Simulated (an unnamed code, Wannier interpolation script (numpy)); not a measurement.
## CdAu: cost and accuracy of the Hall conductivities

Aim: repeat the whole chain for CdAu with tighter settings, and see what each step buys.

Method: PBE, plane waves, spinors with spin–orbit coupling; Wannier interpolation on the unnamed code's states.

This is a report of a sequence of runs, with most program output left out.

## 1. The structure

It takes space group Pm-3m (No. 221, cubic). Conventional cell: a = 3.320 Å, b = 3.320 Å, c = 3.320 Å, α = 90.00°, β = 90.00°, γ = 90.00°. Cd has 8 Au at 2.88 Å nearest. Nearest to Au lie 8 Cd at 2.88 Å. Farther neighbours are not listed.

The cell is taken from the Crystallography Open Database. 

## 2. The state with spin–orbit coupling, the unnamed code

Without spin–orbit coupling the spin Hall conductivity of a non-magnetic crystal vanishes, so the run uses two-component states. It also sets the energy scale for the windows of the Wannier step. A path through the zone is solved too, as a test for the model.

The input, input.yaml:

```yaml
crystal:
  lattice:
    - [3.32, 0.0, 0.0]
    - [0.0, 3.32, 0.0]
    - [0.0, 0.0, 3.32]
  atoms:
    - { symbol: Cd, position: [0.5, 0.5, 0.5] }
    - { symbol: Au, position: [0.0, 0.0, 0.0] }
kpoints:
  mp_grid: { grid: [5, 5, 5] }
  band_path:
    path:
      - [0.0, 0.0, 0.0]
      - [0.0, 0.5, 0.0]
      - [0.5, 0.5, 0.0]
      - [0.0, 0.0, 0.0]
      - [0.5, 0.5, 0.5]
      - [0.0, 0.5, 0.0]
    npoints: 15
scf:
  occupations: { method: fermi_dirac, width: 0.05 }
  n_extra_bands: 15
  max_iter: 120
hamiltonian:
  xc: pbe
magnetization:
  noncollinear: true
  spin_orbit: true
output:
  write_bands: true
  eigenvalues: true
checkpoint:
  write: ck
```

Started as:

```
$ dft run input.yaml --threads 4 --pin off --max-ram 9216MiB --backend cpu --events-out ev --progress --plain --runs-dir out
```

The job ended after 3.9 s (4 threads of Intel Xeon Platinum 8488C (Sapphire Rapids), shared host; peak memory 0.55 GiB).

Read from the output:

```yaml
fermi_energy: 18.32 eV
```

The run, held to time reversal, converged; its Fermi energy lies at 18.32 eV on this program's zero.

## 3. Overlaps and projections

Hall sums need up to millions of k-points, far too many to solve directly. Wannier functions carry the Hamiltonian from a coarse mesh to any point. States in the frozen window are kept exactly on the mesh, and the wide outer window gives the s and p orbitals states to project on.

Trial orbitals: Cd 5s, Cd 5p, Cd 4d, Au 6s, Au 6p and Au 5d (36 spinor functions). The windows are counted from the Fermi energy of the run before: outer to 35.8 eV above it, frozen to 2.0 eV.

input.yaml, the sections that differ from step 2:

```yaml
kpoints:
  mp_grid: { grid: [5, 5, 5] }
checkpoint:
  read: ck
output:
  wannier:
    kmesh: [4, 4, 4]
    projections:
      - { species: Cd, l: s, shell: 5 }
      - { species: Cd, l: p, shell: 5 }
      - { species: Cd, l: d, shell: 4 }
      - { species: Au, l: s, shell: 6 }
      - { species: Au, l: p, shell: 6 }
      - { species: Au, l: d, shell: 5 }
    seedname: w
    disentanglement: { window: [8.58, 54.15], frozen_window: [8.58, 20.32] }
# crystal, scf, hamiltonian, magnetization: as in step 2
```

The job ended after 9 s (4 threads; peak memory 0.72 GiB).

The run warns that some states missed the solver's threshold; the test on the path below shows whether that reached the model.

The run wrote the overlaps, projections and energies for the next step.

## 4. Berry-phase sums

The spin Berry curvature peaks sharply where spin–orbit coupling splits states near the Fermi energy, so the sum is repeated on finer meshes, and a temperature smooths the occupation step.

A script picks the subspace from the projections, lowers the spread by a short descent, and takes spin and orbital operators from the orthonormalised projections. Pairs of states closer than 0.02 eV are damped in the spin and orbital sums (the key broadening serves the optics alone). Meshes are rounded to multiples of the Wannier mesh, and the results are averaged over the point group, which imposes its zeros and equalities. The tops of the windows are set anew from the energies on the Wannier mesh. 

The input, berry.in:

```
seed = w
model = projections
fermi_energy = 18.31786
temperature = 100
threads = 4
electrons = 23
meshes = 24 24 24  52 52 52  76 76 76
reduce_mesh = true
outer_window = 8.58 53.55
frozen_window = 8.58 20.32
subspace_iterations = 15
spread_steps = 150
start = atomic
broadening = 0.2
bands_file = bands.tsv
path = 0 0 0  0 0.5 0  0.5 0.5 0  0 0 0  0.5 0.5 0.5  0 0.5 0
check_window = 1.5
```

Started as:

```
$ python berry.py berry.in
```

It took 32 s on 4 threads; peak memory 0.32 GiB; 1.8 min of CPU time.

The model misses the run's bands near the Fermi energy by more than 50 meV r.m.s. or 400 meV, so its sums are not taken as properties.

Read from the output:

```
least singular value of the projections            : 0.1182
miss along the path near the Fermi energy, r.m.s.  : 0.1071 eV
miss along the path near the Fermi energy, largest : 0.2702 eV
```

## 5. SCF on spinors, the unnamed code

The chain is run anew with the self-consistent mesh and the top of the frozen window raised together, so their effects aren't told apart.

input.yaml, the sections that differ from step 3:

```yaml
kpoints:
  mp_grid: { grid: [6, 6, 6] }
  band_path:
    path:
      - [0.0, 0.0, 0.0]
      - [0.0, 0.5, 0.0]
      - [0.5, 0.5, 0.0]
      - [0.0, 0.0, 0.0]
      - [0.5, 0.5, 0.5]
      - [0.0, 0.5, 0.0]
    npoints: 15
output:
  write_bands: true
  eigenvalues: true
checkpoint:
  write: ck
# crystal, scf, hamiltonian, magnetization: as in step 3
```

Started as:

```
$ dft run input.yaml --threads 4 --pin off --max-ram 9216MiB --backend cpu --events-out ev --progress --plain --runs-dir out
```

The job ended after 4.3 s (4 threads; peak memory 0.55 GiB).

Read from the output:

| Quantity | Value |
| --- | --- |
| Fermi energy | 18.60 eV |

The run, held to time reversal, converged; its Fermi energy lies at 18.60 eV on this program's zero.

Against the run before, the free energy moves by 35 meV an atom.

## 6. Overlaps and projections

The Wannier step is made anew for this run.

Trial orbitals: Cd 5s, Cd 5p, Cd 4d, Au 6s, Au 6p and Au 5d (36 spinor functions). The windows are counted from the Fermi energy of the run before: outer to 35.8 eV above it, frozen to 3.0 eV.

input.yaml, the sections that differ from step 5:

```yaml
kpoints:
  mp_grid: { grid: [6, 6, 6] }
checkpoint:
  read: ck
output:
  wannier:
    kmesh: [4, 4, 4]
    projections:
      - { species: Cd, l: s, shell: 5 }
      - { species: Cd, l: p, shell: 5 }
      - { species: Cd, l: d, shell: 4 }
      - { species: Au, l: s, shell: 6 }
      - { species: Au, l: p, shell: 6 }
      - { species: Au, l: d, shell: 5 }
    seedname: w
    disentanglement: { window: [8.58, 54.43], frozen_window: [8.58, 21.6] }
# crystal, scf, hamiltonian, magnetization: as in step 5
```

Elapsed: 9.5 s, on 4 threads; peak memory 0.72 GiB; 29 s of CPU time.

The run warns that some states missed the solver's threshold; the test on the path below shows whether that reached the model.

The run wrote the overlaps, projections and energies for the next step.

## 7. Sums over the zone

The script again builds its own model from the overlaps and sums it.

The input, berry.in:

```
seed = w
model = projections
fermi_energy = 18.59745
temperature = 100
threads = 4
electrons = 23
meshes = 24 24 24  52 52 52  76 76 76
reduce_mesh = true
outer_window = 8.58 53.54
frozen_window = 8.58 21.60
subspace_iterations = 15
spread_steps = 150
start = atomic
l_leaves_out = 2 5  # p shells of the metals
broadening = 0.05
bands_file = bands.tsv
path = 0 0 0  0 0.5 0  0.5 0.5 0  0 0 0  0.5 0.5 0.5  0 0.5 0
check_window = 1.5
```

Started as:

```
$ python berry.py berry.in
```

Wall time 32 s (4 threads); peak memory 0.33 GiB; 1.8 min of CPU time.

The model misses the run's bands near the Fermi energy by more than 50 meV r.m.s. or 400 meV, so its sums are not taken as properties.

Read from the output:

| Property | Result |
| --- | --- |
| least singular value of the projections | 0.1182 |
| miss along the path near the Fermi energy, r.m.s. | 0.1124 eV |
| miss along the path near the Fermi energy, largest | 0.2717 eV |

## 8. SCF on spinors, the unnamed code

The chain is run anew with the self-consistent mesh, the Wannier mesh and the top of the frozen window raised together, so their effects aren't told apart.

input.yaml, the sections that differ from step 6:

```yaml
kpoints:
  mp_grid: { grid: [8, 8, 8] }
  band_path:
    path:
      - [0.0, 0.0, 0.0]
      - [0.0, 0.5, 0.0]
      - [0.5, 0.5, 0.0]
      - [0.0, 0.0, 0.0]
      - [0.5, 0.5, 0.5]
      - [0.0, 0.5, 0.0]
    npoints: 15
output:
  write_bands: true
  eigenvalues: true
checkpoint:
  write: ck
# crystal, scf, hamiltonian, magnetization: as in step 6
```

Started as:

```
$ dft run input.yaml --threads 4 --pin off --max-ram 9216MiB --backend cpu --events-out ev --progress --plain --runs-dir out
```

Wall time 4.8 s (4 threads); peak memory 0.57 GiB; 18 s of CPU time.

This step gave:

* Fermi energy: 18.48 eV

The run, held to time reversal, converged; its Fermi energy lies at 18.48 eV on this program's zero.

Against the run before, the free energy moves by -22 meV an atom.

## 9. Wannier functions

Trial orbitals: Cd 5s, Cd 5p, Cd 4d, Au 6s, Au 6p and Au 5d (36 spinor functions). The windows are counted from the Fermi energy of the run before: outer to 35.8 eV above it, frozen to 4.0 eV.

input.yaml, the sections that differ from step 8:

```yaml
kpoints:
  mp_grid: { grid: [8, 8, 8] }
checkpoint:
  read: ck
output:
  wannier:
    kmesh: [5, 5, 5]
    projections:
      - { species: Cd, l: s, shell: 5 }
      - { species: Cd, l: p, shell: 5 }
      - { species: Cd, l: d, shell: 4 }
      - { species: Au, l: s, shell: 6 }
      - { species: Au, l: p, shell: 6 }
      - { species: Au, l: d, shell: 5 }
    seedname: w
    disentanglement: { window: [8.58, 54.31], frozen_window: [8.58, 22.48] }
# crystal, scf, hamiltonian, magnetization: as in step 8
```

Elapsed: 12 s, on 4 threads; peak memory 0.98 GiB; 35 s of CPU time.

The run warns that some states missed the solver's threshold; the test on the path below shows whether that reached the model.

The run wrote the overlaps, projections and energies for the next step.

## 10. Berry-phase sums

The input, berry.in:

```
seed = w
model = projections
fermi_energy = 18.47628
temperature = 100
threads = 4
electrons = 23
meshes = 25 25 25  50 50 50  75 75 75
reduce_mesh = true
outer_window = 8.58 54.12
frozen_window = 8.58 22.48
subspace_iterations = 15
spread_steps = 150
start = atomic
broadening = 0.05
bands_file = bands.tsv
path = 0 0 0  0 0.5 0  0.5 0.5 0  0 0 0  0.5 0.5 0.5  0 0.5 0
check_window = 1.5
```

Started as:

```
$ python berry.py berry.in
```

Wall time 48 s (4 threads); peak memory 0.57 GiB.

The model misses the run's bands near the Fermi energy by more than 50 meV r.m.s. or 400 meV, so its sums are not taken as properties.

Numbers from this step:

- least singular value of the projections: 0.1182
- miss along the path near the Fermi energy, r.m.s.: 0.05456 eV
- miss along the path near the Fermi energy, largest: 0.1451 eV

## 11. Outcome

```yaml
comparison: none obtained
```

**Reading.** Fewer than two runs gave values that stand (420 eV, SCF 5×5×5, Wannier 4×4×4: the model missed its limits, 420 eV, SCF 6×6×6, Wannier 4×4×4: the model missed its limits and 420 eV, SCF 8×8×8, Wannier 5×5×5: the model missed its limits), so the series gives no comparison.

[Logs and program files are shortened in this print: banners, set-up blocks, solver, clock and traceback lines can be left out without a mark of their own.]

[Logs are printed without paths, hosts, clocks, repeated set-up lines and the standing remarks that a program may print on its own settings, such as how far it seeks lower states.]

[Hosts, paths, dates, database ids (printed as entryN), source tags and the programs' standing remarks are cut or masked in the printed files.]

[Where a cell is said to come from a database of computed structures, the database is the Materials Project.]

[Lattice constants of own cells that a recipe calls measured were typed without a cited source.]
